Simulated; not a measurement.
In doubt: one-shot GW on d or f shells is unsure, so the values of those runs are not to be relied on.

CuBiPbS3 (Aikinite), computed twice by G0W0.

Symmetry: Pnma, No. 62, orthorhombic system. Conventional cell: a = 11.638 Å, b = 4.039 Å, c = 11.319 Å, α = 90.00°, β = 90.00°, γ = 90.00°. Nearest to Cu lie 4 S at 2.31 to 2.40 Å. Nearest to Bi lie 6 S at 2.66 to 3.16 Å. Pb has 7 S at 2.89 to 3.26 Å and 2 Cu at 3.29 Å nearest. Nearest to S lie 2 Cu at 2.35 Å and 1 Bi at 2.66 Å and 2 Pb at 2.99 Å. Nearest to S lie 1 Cu at 2.31 Å and 3 Pb at 2.89 to 2.99 Å and 2 Bi at 2.95 Å. Nearest to S lie 1 Cu at 2.40 Å and 3 Bi at 2.76 to 3.16 Å and 2 Pb at 3.26 Å. Farther neighbours and most contacts between anions are not listed.

```cif
data_structure
_symmetry_space_group_name_H-M 'P 1'
_symmetry_Int_Tables_number 1
_cell_length_a 11.6380
_cell_length_b 4.0390
_cell_length_c 11.3190
_cell_angle_alpha 90.000
_cell_angle_beta 90.000
_cell_angle_gamma 90.000
_cell_volume 532.06
loop_
_atom_site_label
_atom_site_type_symbol
_atom_site_fract_x
_atom_site_fract_y
_atom_site_fract_z
_atom_site_occupancy
Cu1 Cu 0.23380 0.25000 0.20850 1
Cu2 Cu 0.26620 0.75000 0.70850 1
Cu3 Cu 0.73380 0.25000 0.29150 1
Cu4 Cu 0.76620 0.75000 0.79150 1
Bi5 Bi 0.01890 0.25000 0.68270 1
Bi6 Bi 0.48110 0.75000 0.18270 1
Bi7 Bi 0.51890 0.25000 0.81730 1
Bi8 Bi 0.98110 0.75000 0.31730 1
Pb9 Pb 0.83290 0.25000 0.01050 1
Pb10 Pb 0.66710 0.75000 0.51050 1
Pb11 Pb 0.33290 0.25000 0.48950 1
Pb12 Pb 0.16710 0.75000 0.98950 1
S13 S 0.71600 0.25000 0.69860 1
S14 S 0.78400 0.75000 0.19860 1
S15 S 0.21600 0.25000 0.80140 1
S16 S 0.28400 0.75000 0.30140 1
S17 S 0.04670 0.25000 0.14000 1
S18 S 0.45330 0.75000 0.64000 1
S19 S 0.54670 0.25000 0.36000 1
S20 S 0.95330 0.75000 0.86000 1
S21 S 0.37750 0.25000 0.05590 1
S22 S 0.12250 0.75000 0.55590 1
S23 S 0.87750 0.25000 0.44410 1
S24 S 0.62250 0.75000 0.94410 1
```

The cell and positions come from the Crystallography Open Database and are kept as given unless a step says otherwise. Spin-orbit coupling is left out unless a run names it. PAW set soft_2, made with PBE.

The first (start LDA, 2×4×2 mesh, 229 empty bands, screening to 33 eV; 1 × NVIDIA GB200 with 32 threads of Arm Neoverse V2, shared host) gave, on its mesh: starting gap 0.60 eV, G0W0 gap 1.45 eV, RPA ε∞ (mean) 17.69, 23 s.

Question: The second changes empty bands from 229 to 647 and screening cutoff (eV) from 33 to 66. What does it give?

It gave: starting gap 0.60 eV, G0W0 gap 1.07 eV, RPA ε∞ (mean) 17.41, 37 s. The G0W0 gap moves by −0.38 eV, +0.00 eV from the start and −0.38 eV from the correction. Σc changes by +0.09 eV at the valence top and −0.29 eV at the conduction bottom, and Σx − Vxc between them by +0.00 eV.

Limits: not at the basis limit; d shell near the gap, gap tends to lie low; no spin-orbit coupling; coarse k mesh.

[Paths, hosts, dates, memory and timing lines, banners, echoed tables and standing remarks are left out of the program output.]

[Logs are printed without paths, hosts, clocks, repeated set-up lines and the standing remarks that a program may print on its own settings, such as how far it seeks lower states.]

[Runs of the session that timed out or met a known fault of the program may be left out.]

[Cells called generated may have been cut or substituted from an entry of the Crystallography Open Database or the Materials Project.]

[Hosts, paths, dates, database ids (printed as entryN), source tags and the programs' standing remarks are cut or masked in the printed files.]
